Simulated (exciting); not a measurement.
# TiO2 (Rutile): the Ti K edge from the Bethe–Salpeter equation

Aim: the Ti K absorption edge of TiO2 (Rutile) with the electron–hole interaction treated explicitly, and what each term of the kernel does.

Method: X-ray absorption, core-level Bethe-Salpeter equation, exchange and statically screened direct term, Tamm-Dancoff, all-electron LAPW+lo PBE, in exciting sodium.

Report form: the programs' logs are mostly left out.

### 1. The starting structure

The structure is tetragonal, space group P4_2/mnm (No. 136). The conventional cell has a = 4.592 Å, b = 4.592 Å, c = 2.957 Å, α = 90.00°, β = 90.00°, γ = 90.00°. Nearest to Ti lie 6 O at 1.95 to 1.98 Å. O has 3 Ti at 1.95 to 1.98 Å nearest. Farther neighbours and most contacts between anions are not listed.

Structure file:

```cif
data_structure
_symmetry_space_group_name_H-M 'P4_2/mnm'
_symmetry_Int_Tables_number 136
_cell_length_a 4.5922
_cell_length_b 4.5922
_cell_length_c 2.9574
_cell_angle_alpha 90.000
_cell_angle_beta 90.000
_cell_angle_gamma 90.000
_cell_volume 62.37
loop_
_atom_site_label
_atom_site_type_symbol
_atom_site_symmetry_multiplicity
_atom_site_Wyckoff_symbol
_atom_site_fract_x
_atom_site_fract_y
_atom_site_fract_z
_atom_site_occupancy
Ti1 Ti 2 a 0.50000 0.50000 0.50000 1
O1 O 4 f 0.80496 0.19504 0.50000 1
```

Differences between curves are given as r.m.s. difference over r.m.s. height.

### 2. The self-consistent potential

The species files are the program's own, with muffin-tin radii set in the input.

Input file input.xml:

```
<input>
  <title>TiO2</title>
  <structure speciespath="." autormt="false" epslat="1.0e-5">
    <crystal>
      <basevect>8.6780003079 0.0000000000 0.0000000000</basevect>
      <basevect>0.0000000000 8.6780003079 0.0000000000</basevect>
      <basevect>0.0000000000 0.0000000000 5.5886760399</basevect>
    </crystal>
    <species speciesfile="Ti.xml" rmt="2.069">
      <atom coord="0.5000000000 0.5000000000 0.5000000000"/>
      <atom coord="0.0000000000 0.0000000000 0.0000000000"/>
    </species>
    <species speciesfile="O.xml" rmt="1.500">
      <atom coord="0.8049600000 0.1950400000 0.5000000000"/>
      <atom coord="0.6950400000 0.6950400000 0.0000000000"/>
      <atom coord="0.1950400000 0.8049600000 0.5000000000"/>
      <atom coord="0.3049600000 0.3049600000 0.0000000000"/>
    </species>
  </structure>
  <groundstate do="fromscratch" xctype="GGA_PBE" ngridk="4 4 5" rgkmax="7" gmaxvr="14" nempty="8" swidth="0.001" maxscl="100" epsengy="1e-5"/>
</input>
```

The run is started by

```console
> OMP_NUM_THREADS=1 mpirun -n 4 exciting
```

Wall time 74 s (4 MPI ranks of Arm Neoverse V2, shared host).

The warnings file holds hints only, no warning.

The mesh shows a gap of 1.89 eV. Core levels (Dirac, from the valence top):

| atom | level | energy (eV) |
| --- | --- | --- |
| Ti | 1s1/2 | -4862.2 |
| Ti | 2s1/2 | -531.7 |
| Ti | 2p1/2 | -442.8 |
| Ti | 2p3/2 | -437.0 |
| O | 1s1/2 | -504.5 |

### 3. A richer basis for the empty states

Each species file gets more local orbitals, built from u and its energy derivative at 0.15 Ha and u at 0.9 Ha.

input.xml is that of step 2.

Input file SPECIES.xml, added lines:

```
<lo l="L">  <!-- L = 0, 1, 2 -->
  <wf matchingOrder="0" trialEnergy="0.1500" searchE="false"/>
  <wf matchingOrder="1" trialEnergy="0.1500" searchE="false"/>
  <wf matchingOrder="0" trialEnergy="0.9000" searchE="false"/>
</lo>
```

The run is started by

```console
> OMP_NUM_THREADS=1 mpirun -n 4 exciting
```

It took 81 s on 4 MPI ranks.

Against the first ground state the total energy moves by -12 meV an atom and the gap by 0.00 eV.

### 4. Screening, kernels and BSE for Ti atom 1

The absorber has 4 O at 1.95 Å and 2 O at 1.98 Å (octahedral, site symmetry mmm).

input.xml, as its differences from that of step 3:

```diff
@@ -19,3 +19,20 @@
   </structure>
-  <groundstate do="fromscratch" xctype="GGA_PBE" ngridk="4 4 5" rgkmax="7" gmaxvr="14" nempty="8" swidth="0.001" maxscl="100" epsengy="1e-5"/>
+  <groundstate do="skip" xctype="GGA_PBE" ngridk="4 4 5" rgkmax="7" gmaxvr="14" nempty="8" swidth="0.001" maxscl="100" epsengy="1e-5"/>
+  <xs xstype="BSE" ngridk="3 3 5" ngridq="3 3 5" vkloff="0.097 0.273 0.493" rgkmax="7" nempty="37" gqmax="3" lmaxapwwf="5" lmaxemat="2" broad="0.01727" tevout="true">
+    <energywindow intv="178.311 179.928" points="439"/>
+    <screening screentype="full" nempty="58"/>
+    <BSE xas="true" xasspecies="1" xasatom="1" xasedge="K" bsetype="singlet" nstlxas="1 33"/>
+    <qpointset>
+      <qpoint>0 0 0</qpoint>
+    </qpointset>
+    <plan>
+      <doonly task="xsgeneigvec"/>
+      <doonly task="writepmatxs"/>
+      <doonly task="scrgeneigvec"/>
+      <doonly task="scrwritepmat"/>
+      <doonly task="screen"/>
+      <doonly task="scrcoulint"/>
+      <doonly task="exccoulint"/>
+    </plan>
+  </xs>
 </input>
```

Input file input.xml for the last start (plan only):

```
  <plan>
    <doonly task="bse"/>
  </plan>
```

The run is started by

```console
> OMP_NUM_THREADS=1 mpirun -n 4 exciting
> OMP_NUM_THREADS=4 exciting
```

The job ended after 12 min (4 MPI ranks).

Wall time by task: xsgeneigvec 13 s, writepmatxs 6.7 s, scrgeneigvec 13 s, scrwritepmat 4.4 s, screen 2.1 min, scrcoulint 3.2 min, exccoulint 5.9 min, bse 12 s.

The Ti K spectrum of Ti atom 1 (energy from the Kohn–Sham onset, core level to the lowest empty state found on the meshes used, 4864.09 eV; the ground-state mesh sets it, and the shifted mesh has its lowest transition 0.09 eV above it; Im ε scaled to the maximum of the singlet run; cut below the end of the band set):

| E (eV) | isotropic | ε ⊥ c | ε ∥ c |
| --- | --- | --- | --- |
| -1.5 | 0.01 | 0.01 | 0.01 |
| -1.0 | 0.02 | 0.02 | 0.02 |
| -0.5 | 0.04 | 0.03 | 0.04 |
| 0.0 | 0.07 | 0.07 | 0.09 |
| 0.5 | 0.09 | 0.07 | 0.11 |
| 1.0 | 0.07 | 0.06 | 0.08 |
| 1.5 | 0.05 | 0.04 | 0.05 |
| 2.0 | 0.04 | 0.04 | 0.04 |
| 2.5 | 0.06 | 0.05 | 0.07 |
| 3.0 | 0.08 | 0.07 | 0.12 |
| 3.5 | 0.09 | 0.07 | 0.11 |
| 4.0 | 0.07 | 0.07 | 0.09 |
| 4.5 | 0.05 | 0.05 | 0.06 |
| 5.0 | 0.04 | 0.04 | 0.04 |
| 5.5 | 0.03 | 0.03 | 0.03 |
| 6.0 | 0.04 | 0.04 | 0.03 |
| 6.5 | 0.05 | 0.05 | 0.03 |
| 7.0 | 0.06 | 0.08 | 0.04 |
| 7.5 | 0.10 | 0.12 | 0.06 |
| 8.0 | 0.12 | 0.14 | 0.09 |
| 8.5 | 0.19 | 0.23 | 0.11 |
| 9.0 | 0.27 | 0.34 | 0.12 |
| 9.5 | 0.32 | 0.41 | 0.15 |
| 10.0 | 0.32 | 0.39 | 0.19 |
| 10.5 | 0.29 | 0.35 | 0.17 |
| 11.0 | 0.26 | 0.30 | 0.20 |
| 11.5 | 0.30 | 0.32 | 0.27 |
| 12.0 | 0.37 | 0.40 | 0.33 |
| 12.5 | 0.40 | 0.43 | 0.33 |
| 13.0 | 0.40 | 0.43 | 0.35 |
| 13.5 | 0.40 | 0.41 | 0.39 |
| 14.0 | 0.41 | 0.43 | 0.39 |
| 14.5 | 0.49 | 0.52 | 0.44 |
| 15.0 | 0.75 | 0.80 | 0.65 |
| 15.5 | 0.98 | 1.12 | 0.69 |
| 16.0 | 0.92 | 1.04 | 0.68 |
| 16.5 | 0.76 | 0.79 | 0.69 |
| 17.0 | 0.70 | 0.71 | 0.68 |
| 17.5 | 0.70 | 0.70 | 0.71 |
| 18.0 | 0.69 | 0.61 | 0.84 |
| 18.5 | 0.68 | 0.52 | 1.00 |
| 19.0 | 0.74 | 0.58 | 1.05 |
| 19.5 | 0.86 | 0.81 | 0.97 |
| 20.0 | 0.90 | 0.86 | 0.96 |
| 20.5 | 0.89 | 0.83 | 1.00 |
| 21.0 | 0.86 | 0.80 | 0.96 |
| 21.5 | 0.83 | 0.82 | 0.84 |
| 22.0 | 0.73 | 0.75 | 0.69 |
| 22.5 | 0.74 | 0.82 | 0.59 |
| 23.0 | 0.75 | 0.83 | 0.59 |
| 23.5 | 0.71 | 0.77 | 0.59 |
| 24.0 | 0.63 | 0.68 | 0.52 |
| 24.5 | 0.46 | 0.50 | 0.38 |

Maxima (height): 0.4 eV (0.09), 3.2 eV (0.09), 9.7 eV (0.33), 15.7 eV (1.00), 20.3 eV (0.92) and 22.9 eV (0.76).

The Hamiltonian has 2970 rows. The lowest groups of eigenvalues and the brightest ones, on the scale above (the program counts from the shifted mesh's onset, 0.09 eV higher). Core spinors bring spin-forbidden partners, so dark means forbidden by spin or by symmetry, and the shifted mesh splits states that symmetry would keep together:

| energy (eV) | states within 10 meV | relative strength |
| --- | --- | --- |
| -3.669 | 2 | dark |
| -3.489 | 2 | dark |
| -3.423 | 2 | dark |
| -1.547 | 2 | dark |
| -1.150 | 2 | dark |
| -0.253 | 2 | dark |
| 0.237 | 6 | 0.056 |
| 15.645 | 2 | 0.64 |
| 15.657 | 2 | 0.76 |
| 17.927 | 6 | 0.63 |
| 19.806 | 2 | 0.62 |
| 20.273 | 6 | 1.00 |
| 22.575 | 2 | 0.94 |
| 22.850 | 4 | 0.63 |

### 5. Independent particles

input.xml, as its differences from that of step 4:

```diff
@@ -23,3 +23,3 @@
     <screening screentype="full" nempty="58"/>
-    <BSE xas="true" xasspecies="1" xasatom="1" xasedge="K" bsetype="singlet" nstlxas="1 33"/>
+    <BSE xas="true" xasspecies="1" xasatom="1" xasedge="K" bsetype="IP" nstlxas="1 33"/>
     <qpointset>
@@ -28,9 +28,3 @@
     <plan>
-      <doonly task="xsgeneigvec"/>
-      <doonly task="writepmatxs"/>
-      <doonly task="scrgeneigvec"/>
-      <doonly task="scrwritepmat"/>
-      <doonly task="screen"/>
-      <doonly task="scrcoulint"/>
-      <doonly task="exccoulint"/>
+      <doonly task="bse"/>
     </plan>
```

The run is started by

```console
> OMP_NUM_THREADS=4 exciting
```

Elapsed: 1.5 s, on 4 threads.

Maxima (height): 10.5 eV (0.28), 13.6 eV (0.36), 16.3 eV (0.91), 21.6 eV (0.96) and 23.8 eV (0.87); 2 lower ones aren't listed. Against the singlet run the r.m.s. difference is 22 %. Moving the earlier curve by +0.8 eV leaves 9 %. The highest maximum lies at 21.6 eV (0.96), against 15.7 eV (1.00).

### 6. Exchange alone

input.xml, as its differences from that of step 5:

```diff
@@ -23,3 +23,3 @@
     <screening screentype="full" nempty="58"/>
-    <BSE xas="true" xasspecies="1" xasatom="1" xasedge="K" bsetype="IP" nstlxas="1 33"/>
+    <BSE xas="true" xasspecies="1" xasatom="1" xasedge="K" bsetype="RPA" nstlxas="1 33"/>
     <qpointset>
```

The run is started by

```console
> OMP_NUM_THREADS=4 exciting
```

It took 12 s on 4 threads.

Maxima (height): 10.5 eV (0.28), 13.6 eV (0.36), 16.3 eV (0.91), 21.6 eV (0.96) and 23.8 eV (0.87); 2 lower ones aren't listed. The spectrum is that of the independent-particle run within 1 %.

### 7. Direct term alone

input.xml, as its differences from that of step 6:

```diff
@@ -23,3 +23,3 @@
     <screening screentype="full" nempty="58"/>
-    <BSE xas="true" xasspecies="1" xasatom="1" xasedge="K" bsetype="RPA" nstlxas="1 33"/>
+    <BSE xas="true" xasspecies="1" xasatom="1" xasedge="K" bsetype="triplet" nstlxas="1 33"/>
     <qpointset>
```

The run is started by

```console
> OMP_NUM_THREADS=4 exciting
```

Wall time 12 s (4 threads).

Maxima (height): 0.4 eV (0.09), 9.7 eV (0.33), 15.7 eV (1.00), 20.3 eV (0.92) and 22.9 eV (0.76); 1 lower ones aren't listed. The spectrum is that of the singlet run within 1 %.

### 8. Another input

In this try the input is made faulty on purpose, to show what that does.

input.xml, as its differences from that of step 7:

```diff
@@ -20,6 +20,6 @@
   <groundstate do="skip" xctype="GGA_PBE" ngridk="4 4 5" rgkmax="7" gmaxvr="14" nempty="8" swidth="0.001" maxscl="100" epsengy="1e-5"/>
-  <xs xstype="BSE" ngridk="3 3 5" ngridq="3 3 5" vkloff="0.097 0.273 0.493" rgkmax="7" nempty="37" gqmax="3" lmaxapwwf="5" lmaxemat="2" broad="0.01727" tevout="true">
+  <xs xstype="BSE" ngridk="3 3 5" ngridq="3 3 5" vkloff="0.097 0.273 0.493" rgkmax="7" nempty="5" gqmax="3" lmaxapwwf="5" lmaxemat="2" broad="0.01727" tevout="true">
     <energywindow intv="178.311 179.928" points="439"/>
     <screening screentype="full" nempty="58"/>
-    <BSE xas="true" xasspecies="1" xasatom="1" xasedge="K" bsetype="triplet" nstlxas="1 33"/>
+    <BSE xas="true" xasspecies="1" xasatom="1" xasedge="K" bsetype="singlet" nstlxas="1 1"/>
     <qpointset>
@@ -28,3 +28,5 @@
     <plan>
-      <doonly task="bse"/>
+      <doonly task="writepmatxs"/>
+      <doonly task="scrcoulint"/>
+      <doonly task="exccoulint"/>
     </plan>
```

Input file input.xml for the last start (plan only):

```
  <plan>
    <doonly task="bse"/>
  </plan>
```

The run is started by

```console
> OMP_NUM_THREADS=1 mpirun -n 4 exciting
> OMP_NUM_THREADS=4 exciting
```

Wall time 63 s (4 MPI ranks).

The input has a fault: far too few conduction bands in the BSE. The spectrum differs from the singlet run by 100 % r.m.s. The highest maximum lies at 0.0 eV (0.02), against 15.7 eV (1.00). The first bright state moves from 0.24 to -0.72 eV. Transitions to the missing bands are absent and can't mix into the lines that are left.

| E (eV) | first run | this run |
| --- | --- | --- |
| -3.0 | 0.01 | 0.00 |
| -2.0 | 0.01 | 0.00 |
| -1.0 | 0.02 | 0.00 |
| 0.0 | 0.07 | 0.02 |
| 1.0 | 0.07 | 0.00 |
| 2.0 | 0.04 | 0.00 |
| 3.0 | 0.08 | 0.00 |
| 4.0 | 0.07 | 0.00 |
| 5.0 | 0.04 | 0.00 |
| 6.0 | 0.04 | 0.00 |
| 7.0 | 0.06 | 0.00 |
| 8.0 | 0.12 | 0.00 |
| 9.0 | 0.27 | 0.00 |
| 10.0 | 0.32 | 0.00 |
| 11.0 | 0.26 | 0.00 |
| 12.0 | 0.37 | 0.00 |
| 13.0 | 0.40 | 0.00 |
| 14.0 | 0.41 | 0.00 |
| 15.0 | 0.75 | 0.00 |
| 16.0 | 0.92 | 0.00 |
| 17.0 | 0.70 | 0.00 |
| 18.0 | 0.69 | 0.00 |
| 19.0 | 0.74 | 0.00 |
| 20.0 | 0.90 | 0.00 |
| 21.0 | 0.86 | 0.00 |
| 22.0 | 0.73 | 0.00 |
| 23.0 | 0.75 | 0.00 |
| 24.0 | 0.63 | 0.00 |

### 9. The levels of theory side by side

| level | curve passes 0.15 (eV) | highest maximum (eV) | its height |
| --- | --- | --- | --- |
| IP | 9.1 | 21.6 | 0.96 |
| RPA | 9.1 | 21.6 | 0.96 |
| direct only | 8.2 | 15.7 | 1.00 |
| singlet | 8.2 | 15.7 | 1.00 |

| E (eV) | IP | RPA | direct only | singlet |
| --- | --- | --- | --- | --- |
| -1.0 | 0.01 | 0.01 | 0.02 | 0.02 |
| 0.0 | 0.03 | 0.03 | 0.07 | 0.07 |
| 1.0 | 0.08 | 0.08 | 0.07 | 0.07 |
| 2.0 | 0.05 | 0.05 | 0.04 | 0.04 |
| 3.0 | 0.05 | 0.05 | 0.08 | 0.08 |
| 4.0 | 0.08 | 0.08 | 0.07 | 0.07 |
| 5.0 | 0.05 | 0.05 | 0.04 | 0.04 |
| 6.0 | 0.03 | 0.03 | 0.04 | 0.04 |
| 7.0 | 0.04 | 0.04 | 0.06 | 0.06 |
| 8.0 | 0.07 | 0.07 | 0.12 | 0.12 |
| 9.0 | 0.14 | 0.14 | 0.27 | 0.27 |
| 10.0 | 0.26 | 0.26 | 0.32 | 0.32 |
| 11.0 | 0.26 | 0.26 | 0.26 | 0.26 |
| 12.0 | 0.26 | 0.26 | 0.37 | 0.37 |
| 13.0 | 0.33 | 0.33 | 0.40 | 0.40 |
| 14.0 | 0.34 | 0.34 | 0.41 | 0.41 |
| 15.0 | 0.40 | 0.40 | 0.75 | 0.75 |
| 16.0 | 0.83 | 0.83 | 0.92 | 0.92 |
| 17.0 | 0.76 | 0.76 | 0.70 | 0.70 |
| 18.0 | 0.69 | 0.69 | 0.69 | 0.69 |
| 19.0 | 0.64 | 0.64 | 0.74 | 0.74 |
| 20.0 | 0.84 | 0.84 | 0.90 | 0.90 |
| 21.0 | 0.90 | 0.90 | 0.86 | 0.86 |
| 22.0 | 0.92 | 0.92 | 0.73 | 0.73 |
| 23.0 | 0.77 | 0.77 | 0.75 | 0.75 |
| 24.0 | 0.86 | 0.86 | 0.63 | 0.63 |

### 10. Results

| Quantity | Value |
| --- | --- |
| absorber and edge | Ti K, atom 1 |
| surroundings | 4 O at 1.95 Å and 2 O at 1.98 Å (octahedral, site symmetry mmm) |
| first bright state | 0.24 eV from the Kohn–Sham onset, on this mesh |
| highest maximum | 15.7 eV |
| cost of the BSE run | 12 min on 4 MPI ranks of Arm Neoverse V2, shared host; the last task ran on as many threads |

In words: Is a core exciton bound? Undecided on this mesh: the first bright state (over 5 % of the brightest) lies at 0.24 eV from the Kohn–Sham onset and at 0.15 eV from the lowest bare transition of its own mesh; weaker or dark states reach down to -3.67 eV. Exchange alone changes the independent-particle spectrum by 0.0 % r.m.s. Leaving exchange out of the full kernel changes the spectrum by 0.0 % r.m.s. Binding energies aren't converged on 45 k points, and fine structure above the first lines is partly noise of the mesh. The kernel cutoff is low for a compact core orbital, so the effect of exchange is a lower bound. The zero comes from the unshifted 4×4×5 ground-state mesh; it is exact only where the band minimum lies on that mesh. The Kohn–Sham onset, 4864 eV, is no photon energy (tabulated edge of the element: 4966 eV): the scale needs a rigid shift. No quasiparticle correction widens the gap or stretches the bands. Quadrupole transitions, which feed the pre-edge, are left out. Vibrations and energy-dependent lifetimes are left out. The structure is a published determination, not relaxed.

[Logs are printed without paths, hosts, clocks, repeated set-up lines and the standing remarks that a program may print on its own settings, such as how far it seeks lower states.]

[Hosts, paths, dates, database ids (printed as entryN), source tags and the programs' standing remarks are cut or masked in the printed files.]
